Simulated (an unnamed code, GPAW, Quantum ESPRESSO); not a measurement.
# Monolayer H-WS2: surface electronic structure, part 3 of 7

Aim: the bands that angle-resolved photoemission would see on monolayer H-WS2, and the vacuum level.

From the literature, measured:
- Spin–orbit splitting, valence band splitting at K: 0.42 eV (k-resolved PEEM (microARPES), EDC fits; transferred single layer on hBN flake, annealed in UHV). “Imaging microscopic electronic contrasts at the interface of single-layer WS2 with oxide and boron nitride substrates”, 2019, arxiv:1903.10400.
- Band energy, valence band maximum at K above the local valence band maximum at Gamma: 0.2 eV (k-resolved PEEM (microARPES), EDC fits; transferred single layer; same offset found on SiO2, TiO2 and hBN; one value quoted for all three substrates (hBN, SiO2, TiO2); bands strongly broadened on the oxides). “Imaging microscopic electronic contrasts at the interface of single-layer WS2 with oxide and boron nitride substrates”, 2019, arxiv:1903.10400.
- Spin–orbit splitting, valence band maximum at K, twist angle 43 deg: 430 meV (nano-ARPES; CVD monolayer flake 2 transferred onto epitaxial graphene; 70 K; Transferred flake on graphene, tensile strain inferred from DFT comparison; splitting varies with twist angle). “Strain and Spin-Orbit Coupling Engineering in Twisted WS2/Graphene Heterobilayer”, 2021, pmc:8625993.

unnamed code, Quantum ESPRESSO 7.5 and GPAW 26.7.0; DFT, PBEsol, plane-wave PAW, default files, scalar-relativistic (the session's first sound run).

So far, gap on the k-mesh (eV): step 2 (bands by layer, PBEsol) 1.99; step 3 (PBEsol spin-orbit, band structure, with spin orbit) 1.64.

## (4) The same cell in Quantum ESPRESSO

This step: DFT, PBEsol, plane waves, ultrasoft GBRV pseudopotentials, scalar-relativistic (Quantum ESPRESSO 7.5).

The main run's cell is run in Quantum ESPRESSO, with other potentials, to see which digits hang on the program.

Contents of scf.in:

```
&control
  calculation = 'scf'
  prefix = 'pes'
  outdir = './tmp'
  pseudo_dir = './pp'
  tprnfor = .true.
/
&system
  ibrav = 0
  nat = 3
  ntyp = 2
  ecutwfc = 40.0
  ecutrho = 200.0
  occupations = 'smearing'
  nbnd = 21
  smearing = 'fd'
  degauss = 0.00147
/
&electrons
  conv_thr = 3e-09
  mixing_beta = 0.3
  electron_maxstep = 120
  mixing_mode = 'local-TF'
/
ATOMIC_SPECIES
S 32.0600 s_pbesol_v1.4.uspp.F.UPF
W 183.8400 w_pbesol_v1.2.uspp.F.UPF
CELL_PARAMETERS angstrom
 3.124153413 0.000000000 0.000000000
 -1.562076706 2.705596221 -0.000000000
 0.000000000 -0.000000000 18.130357000
ATOMIC_POSITIONS crystal
S -0.000000000 -0.000000000 0.586399197
W 0.666666667 0.333333333 0.499632805
S -0.000000000 -0.000000000 0.412931164
K_POINTS automatic
12 12 1 0 0 0
```

On the command line:

```
OMP_NUM_THREADS=1 mpirun -n 8 pw.x -nk 8 -in scf.in > scf.out
```

The log of the run:

```text
Program PWSCF v.7.5 starts

     This program is part of the open-source Quantum ESPRESSO suite
     for quantum simulation of materials; please cite
         "P. Giannozzi et al., J. Phys.:Condens. Matter 21 395502 (2009);
         "P. Giannozzi et al., J. Phys.:Condens. Matter 29 465901 (2017);
         "P. Giannozzi et al., J. Chem. Phys. 152 154105 (2020);
          URL
     in publications or presentations arising from this work. More details at

     Parallel version (MPI & OpenMP), running on       8 processor cores
     Number of MPI processes:                 8
     Threads/MPI process:                     1

     MPI processes distributed on     1 nodes
     59088 MiB available memory on the printing compute node when the environment starts

     Current dimensions of program PWSCF are:
     Max number of different atomic species (ntypx) = 10
     Max number of k-points (npk) =  40000
     Max angular momentum in pseudopotentials (lmaxx) =  4
     Message from routine setup:
     using ibrav=0 with symmetry is DISCOURAGED, use correct ibrav instead

     K-points division:     npool     =       8
     Subspace diagonalization in iterative solution of the eigenvalue problem:
     a serial algorithm will be used

     G-vector sticks info
     --------------------
     sticks:   dense  smooth     PW     G-vecs:    dense   smooth      PW
     Sum         475     379    121                49373    35279    6113

     Using Slab Decomposition

     bravais-lattice index     =            0
     lattice parameter (alat)  =       5.9038  a.u.
     unit-cell volume          =    1034.1851 (a.u.)^3
     number of atoms/cell      =            3
     number of atomic types    =            2
     number of electrons       =        26.00
     number of Kohn-Sham states=           21
     kinetic-energy cutoff     =      40.0000  Ry
     charge density cutoff     =     200.0000  Ry
     scf convergence threshold =      3.0E-09
     mixing beta               =       0.3000
     number of iterations used =            8  local-TF  mixing
     Exchange-correlation= SLA  PW   PSX  PSC
                           (   1   4  10   8   0   0   0)

     celldm(1)=   5.903794  celldm(2)=   0.000000  celldm(3)=   0.000000
     celldm(4)=   0.000000  celldm(5)=   0.000000  celldm(6)=   0.000000

     crystal axes: (cart. coord. in units of alat)
               a(1) = (   1.000000   0.000000   0.000000 )
               a(2) = (  -0.500000   0.866025  -0.000000 )
               a(3) = (   0.000000  -0.000000   5.803286 )

     reciprocal axes: (cart. coord. in units 2 pi/alat)
               b(1) = (  1.000000  0.577350  0.000000 )
               b(2) = ( -0.000000  1.154701  0.000000 )
               b(3) = ( -0.000000  0.000000  0.172316 )

     PseudoPot. # 1 for S  read from file:
     ./pp/s_pbesol_v1.4.uspp.F.UPF
     Pseudo is Ultrasoft + core correction, Zval =  6.0
     Generated by new atomic code, or converted to UPF format
     Using radial grid of  907 points,  6 beta functions with:
                l(1) =   0
                l(2) =   0
                l(3) =   1
                l(4) =   1
                l(5) =   2
                l(6) =   2
     Q(r) pseudized with  8 coefficients,  rinner =    1.300   1.300   1.300
                                                       1.300   1.300

     PseudoPot. # 2 for W  read from file:
     ./pp/w_pbesol_v1.2.uspp.F.UPF
     Pseudo is Ultrasoft + core correction, Zval = 14.0
     Generated by new atomic code, or converted to UPF format
     Using radial grid of  923 points,  8 beta functions with:
                l(1) =   0
                l(2) =   0
                l(3) =   0
                l(4) =   1
                l(5) =   1
                l(6) =   2
                l(7) =   2
                l(8) =   3
     Q(r) pseudized with  6 coefficients,  rinner =    1.350   1.350   1.350
                                                       1.350   1.350   1.350
                                                       1.350

     atomic species   valence    mass     pseudopotential
     S                 6.00    32.06000     S ( 1.00)
     W                14.00   183.84000     W ( 1.00)

      6 Sym. Ops. (no inversion) found

   Cartesian axes

     site n.     atom                  positions (alat units)
         1        S      tau(   1) = (   0.0000000  -0.0000000   3.4030425  )
         2        W      tau(   2) = (   0.5000000   0.2886751   2.8995123  )
         3        S      tau(   3) = (   0.0000000  -0.0000000   2.3963578  )

     number of k points=    19  Fermi-Dirac smearing, width (Ry)=  0.0015
                       cart. coord. in units 2pi/alat
        k(    1) = (   0.0000000   0.0000000   0.0000000), wk =   0.0138889
        k(    2) = (   0.0000000   0.0962250   0.0000000), wk =   0.0833333
        k(    3) = (   0.0000000   0.1924501   0.0000000), wk =   0.0833333
        k(    4) = (   0.0000000   0.2886751   0.0000000), wk =   0.0833333
        k(    5) = (   0.0000000   0.3849002   0.0000000), wk =   0.0833333
        k(    6) = (   0.0000000   0.4811252   0.0000000), wk =   0.0833333
        k(    7) = (   0.0000000  -0.5773503   0.0000000), wk =   0.0416667
        k(    8) = (   0.0833333   0.1443376   0.0000000), wk =   0.0833333
        k(    9) = (   0.0833333   0.2405626   0.0000000), wk =   0.1666667
        k(   10) = (   0.0833333   0.3367877   0.0000000), wk =   0.1666667
        k(   11) = (   0.0833333   0.4330127   0.0000000), wk =   0.1666667
        k(   12) = (   0.0833333   0.5292377   0.0000000), wk =   0.1666667
        k(   13) = (   0.1666667   0.2886751   0.0000000), wk =   0.0833333
        k(   14) = (   0.1666667   0.3849002   0.0000000), wk =   0.1666667
        k(   15) = (   0.1666667   0.4811252   0.0000000), wk =   0.1666667
        k(   16) = (   0.1666667   0.5773503   0.0000000), wk =   0.0833333
        k(   17) = (   0.2500000   0.4330127   0.0000000), wk =   0.0833333
        k(   18) = (   0.2500000   0.5292377   0.0000000), wk =   0.1666667
        k(   19) = (   0.3333333   0.5773503   0.0000000), wk =   0.0277778

     Dense  grid:    49373 G-vectors     FFT dimensions: (  27,  27, 160)

     Smooth grid:    35279 G-vectors     FFT dimensions: (  24,  24, 144)

     Initial potential from superposition of free atoms

     starting charge      25.8996, renormalised to      26.0000

     negative rho (up, down):  6.440E-02 0.000E+00
     Starting wfcs are   21 randomized atomic wfcs

[...]
Davidson diagonalization with overlap
     ethr =  1.43E-06,  avg # of iterations =  5.2

     negative rho (up, down):  6.764E-02 0.000E+00

     total energy              =    -207.25876984 Ry
     estimated scf accuracy    <       0.00025505 Ry

     iteration #  9     ecut=    40.00 Ry     beta= 0.30
     Davidson diagonalization with overlap
     ethr =  9.81E-07,  avg # of iterations =  1.6

     negative rho (up, down):  6.814E-02 0.000E+00

     total energy              =    -207.25887714 Ry
     estimated scf accuracy    <       0.00005078 Ry

     iteration # 10     ecut=    40.00 Ry     beta= 0.30
     Davidson diagonalization with overlap
     ethr =  1.95E-07,  avg # of iterations =  5.1

     negative rho (up, down):  6.788E-02 0.000E+00

     total energy              =    -207.25888109 Ry
     estimated scf accuracy    <       0.00000291 Ry

     iteration # 11     ecut=    40.00 Ry     beta= 0.30
     Davidson diagonalization with overlap
     ethr =  1.12E-08,  avg # of iterations =  4.0

     negative rho (up, down):  6.747E-02 0.000E+00

     total energy              =    -207.25888394 Ry
     estimated scf accuracy    <       0.00000187 Ry

     iteration # 12     ecut=    40.00 Ry     beta= 0.30
     Davidson diagonalization with overlap
     ethr =  7.21E-09,  avg # of iterations =  2.7

     negative rho (up, down):  6.753E-02 0.000E+00

     total energy              =    -207.25888421 Ry
     estimated scf accuracy    <       0.00000015 Ry

     iteration # 13     ecut=    40.00 Ry     beta= 0.30
     Davidson diagonalization with overlap
     ethr =  5.65E-10,  avg # of iterations =  3.8

     negative rho (up, down):  6.755E-02 0.000E+00

     total energy              =    -207.25888427 Ry
     estimated scf accuracy    <          6.4E-09 Ry

     iteration # 14     ecut=    40.00 Ry     beta= 0.30
     Davidson diagonalization with overlap
     ethr =  2.47E-11,  avg # of iterations =  4.1

     negative rho (up, down):  6.755E-02 0.000E+00

     End of self-consistent calculation

          k = 0.0000 0.0000 0.0000 (  4359 PWs)   bands (ev):

   -73.8060 -38.0997 -37.8757 -37.8757 -14.8819 -13.1807  -6.4931  -2.7258
    -2.7258  -2.1697  -1.4223  -1.4223  -0.1155   3.1400   3.1400   3.2991
     3.2991   5.0507   5.4417   5.6329   6.3554

          k = 0.0000 0.0962 0.0000 (  4375 PWs)   bands (ev):

   -73.8045 -38.0946 -37.9041 -37.8823 -14.7575 -13.1342  -6.3457  -3.0412
    -2.6030  -2.5334  -1.6175  -1.2776  -0.1562   2.9678   3.0264   3.1857
     3.3672   5.2440   5.5851   6.0514   6.6264

          k = 0.0000 0.1925 0.0000 (  4380 PWs)   bands (ev):

   -73.8005 -38.0807 -37.9803 -37.9000 -14.4028 -13.0019  -5.9502  -3.7657
    -3.1900  -2.2645  -2.0688  -1.3137  -0.3824   2.4740   2.9447   3.0278
     3.8807   5.6848   6.0019   6.6535   7.6231

          k = 0.0000 0.2887 0.0000 (  4400 PWs)   bands (ev):

   -73.7950 -38.0834 -38.0615 -37.9240 -13.8734 -12.8066  -5.5624  -4.4432
    -3.9104  -2.5657  -1.8063  -1.6089  -0.8689   2.3851   2.7723   3.3809
     4.3975   6.3317   6.6424   7.1586   8.0549

          k = 0.0000 0.3849 0.0000 (  4414 PWs)   bands (ev):

   -73.7895 -38.1846 -38.0423 -37.9479 -13.2689 -12.5903  -5.8578  -4.5908
    -4.4776  -2.9788  -1.9078  -1.3804  -1.2157   2.7031   2.8198   3.8405
     4.7550   6.8084   7.2922   7.3773   8.1151

          k = 0.0000 0.4811 0.0000 (  4416 PWs)   bands (ev):

   -73.7855 -38.2573 -38.0280 -37.9654 -12.7511 -12.4149  -6.3922  -5.0895
    -4.4265  -3.2452  -2.0861  -1.1156  -1.0735   3.0568   3.2129   4.1133
     4.9366   5.9638   7.5372   7.7797   8.8792

          k = 0.0000-0.5774 0.0000 (  4428 PWs)   bands (ev):

   -73.7840 -38.2840 -38.0228 -37.9718 -12.5376 -12.3462  -6.6204  -5.2739
    -4.4603  -3.3367  -2.1417  -1.0331  -0.8851   3.2042   3.5756   4.1743
     4.9890   5.3121   7.6513   8.0058   9.2939

          k = 0.0833 0.1443 0.0000 (  4378 PWs)   bands (ev):

   -73.8018 -38.0851 -37.9547 -37.8960 -14.5178 -13.0447  -6.0702  -3.5497
    -2.9632  -2.3846  -2.0788  -1.1512  -0.2871   2.5857   2.9240   2.9857
     3.7806   5.5494   5.8671   6.5268   7.3377

          k = 0.0833 0.2406 0.0000 (  4385 PWs)   bands (ev):

[...]
4.3427   6.1017   6.4075   7.0719   8.2567

          k = 0.0833 0.3368 0.0000 (  4416 PWs)   bands (ev):

[...]
4.7612   6.8420   7.1189   7.5365   8.0541

          k = 0.0833 0.4330 0.0000 (  4426 PWs)   bands (ev):

[...]
4.8685   6.6800   7.6995   7.7250   8.5570

          k = 0.0833 0.5292 0.0000 (  4435 PWs)   bands (ev):

[...]
4.6765   5.6559   8.1486   8.2072   9.2691

          k = 0.1667 0.2887 0.0000 (  4420 PWs)   bands (ev):

[...]
4.8421   6.7733   7.0521   7.7129   8.2875

          k = 0.1667 0.3849 0.0000 (  4425 PWs)   bands (ev):

[...]
5.1093   7.4499   7.7011   7.8287   8.4612

          k = 0.1667 0.4811 0.0000 (  4444 PWs)   bands (ev):

[...]
5.1150   6.4530   8.3748   8.5810   9.2345

          k = 0.1667 0.5774 0.0000 (  4452 PWs)   bands (ev):

   -73.7827 -38.2509 -38.0363 -38.0186 -12.3770 -12.2561  -6.1987  -5.5566
    -4.3230  -3.4368  -2.7185  -2.1348  -0.3368   2.8533   3.8856   3.9202
     5.0555   5.8476   8.7646   9.4214   9.4476

          k = 0.2500 0.4330 0.0000 (  4440 PWs)   bands (ev):

   -73.7840 -38.2090 -38.0502 -38.0229 -12.5745 -12.3153  -5.7957  -5.3598
    -4.0830  -3.5806  -3.3147  -1.8674  -0.5122   2.6007   3.5187   3.6698
     5.4340   7.0342   8.1720   8.6206   8.9476

          k = 0.2500 0.5292 0.0000 (  4447 PWs)   bands (ev):

   -73.7820 -38.2138 -38.0914 -38.0157 -12.2841 -12.2005  -5.7677  -5.7464
    -4.2527  -3.5868  -3.3959  -2.1984  -0.1612   2.4755   3.4893   4.0483
     5.6771   6.4801   7.9081   9.2420   9.8810

          k = 0.3333 0.5774 0.0000 (  4452 PWs)   bands (ev):

   -73.7813 -38.1811 -38.1413 -38.0131 -12.1783 -12.1511  -5.9095  -5.4410
    -4.5618  -3.8229  -3.2688  -2.3656   0.0991   2.1332   3.3504   4.2986
     5.9790   6.7032   7.3050   9.4057  10.6750

     the Fermi energy is     1.5912 ev

!    total energy              =    -207.25888428 Ry
     estimated scf accuracy    <          2.0E-09 Ry
     smearing contrib. (-TS)   =      -0.00000000 Ry
     internal energy E=F+TS    =    -207.25888428 Ry

     The total energy is F=E-TS. E is the sum of the following terms:
     one-electron contribution =    -988.96798062 Ry
     hartree contribution      =     494.86355257 Ry
     xc contribution           =     -57.86954337 Ry
     ewald contribution        =     344.71508714 Ry

     convergence has been achieved in  14 iterations

     negative rho (up, down):  6.755E-02 0.000E+00

     Forces acting on atoms (cartesian axes, Ry/au):

     atom    1 type  1   force =     0.00000000    0.00000000    0.00272887
     atom    2 type  2   force =     0.00000000    0.00000000    0.00079468
     atom    3 type  1   force =     0.00000000   -0.00000000   -0.00352355

     Total force =     0.004527     Total SCF correction =     0.000085

     XML data file, charge density, pseudopotentials, collected wavefunctions

     Called by init_run:

     Called by electrons:

     Called by c_bands:

     Called by *egterg:

     Called by h_psi:

     General routines

     Parallel routines

=------------------------------------------------------------------------------=
   JOB DONE.
=------------------------------------------------------------------------------=
```

Numbers from this step:

```
free energy       : -2819.9008 eV
Fermi energy      : 1.591 eV
gap on the k-mesh : 1.989 eV
```

## (5) Quantum ESPRESSO: planar potential

pp.x writes the bare plus Hartree potential and average.x takes its planar mean, whose flat part in the vacuum is the vacuum level.

Contents of pp.in:

```
&inputpp
  prefix = 'pes'
  outdir = './tmp'
  filplot = 'v.dat'
  plot_num = 11
/
```

Contents of average.in:

```
1
v.dat
1.0
400
3
3.779
```

On the command line:

```
OMP_NUM_THREADS=1 pp.x -in pp.in > pp.out
OMP_NUM_THREADS=1 average.x < average.in > average.out
```

The log of the run:

```text
[banner, memory and clock lines left out]
Program POST-PROC v.7.5 starts

          URL

     ./tmp/pes.save/

     IMPORTANT: XC functional enforced from input :
     Exchange-correlation= PBESOL
                           (   1   4  10   8   0   0   0)
     Any further DFT definition will be discarded
     Please, verify this is what you really want

     G-vector sticks info

     negative rho (up, down):  6.755E-02 0.000E+00

     Calling punch_plot, plot_num =  11
     Writing data to file  v.dat
     Message from routine chdens:
     namelist plot not found or invalid, exiting
```

Numbers from this step:

- ionisation potential, upper face: 5.707 eV
- upper vacuum level less the lowest empty level (Kohn–Sham affinity): 3.718 eV
- ionisation potential, lower face: 5.707 eV

From the valence-band maximum. Table of planar mean, electrostatic potential by z:

z (Å), planar mean, electrostatic potential (eV) and a bar from the least value:
```
      0.0        5.7 ##############################
      0.5        5.7 ##############################
      1.0        5.7 ##############################
      1.5        5.7 ##############################
      2.0        5.7 ##############################
      2.5        5.7 ##############################
      3.0        5.7 ##############################
      3.5        5.7 ##############################
      4.0        5.7 ##############################
      4.5        5.7 ##############################
      5.0        5.7 ##############################
      5.5        5.6 ##############################
      6.0        5.2 #############################
      6.5        3.4 ##########################
      7.0       -5.0 ##############
      7.5      -14.2 
      8.0       -7.9 ##########
      8.5       -8.6 ########
      9.0      -12.6 ###
      9.5      -10.0 ######
     10.0       -6.6 ###########
     10.5      -13.8 #
     11.0       -8.3 #########
     11.5        2.3 #########################
     12.0        5.0 #############################
     12.5        5.6 ##############################
     13.0        5.7 ##############################
     13.5        5.7 ##############################
     14.0        5.7 ##############################
     14.5        5.7 ##############################
     15.0        5.7 ##############################
     15.5        5.7 ##############################
     16.0        5.7 ##############################
     16.5        5.7 ##############################
     17.0        5.7 ##############################
     17.5        5.7 ##############################
     18.0        5.7 ##############################
```

(Continued in part 4 of 7.)

[Logs are printed without paths, hosts, clocks, repeated set-up lines and the standing remarks that a program may print on its own settings, such as how far it seeks lower states.]

[Hosts, paths, dates, database ids (printed as entryN), source tags and the programs' standing remarks are cut or masked in the printed files.]

[Maps of the electrostatic potential energy from the unnamed code leave out the sawtooth potential of an applied field or a dipole correction, so their vacuum need not be flat; work functions include it.]
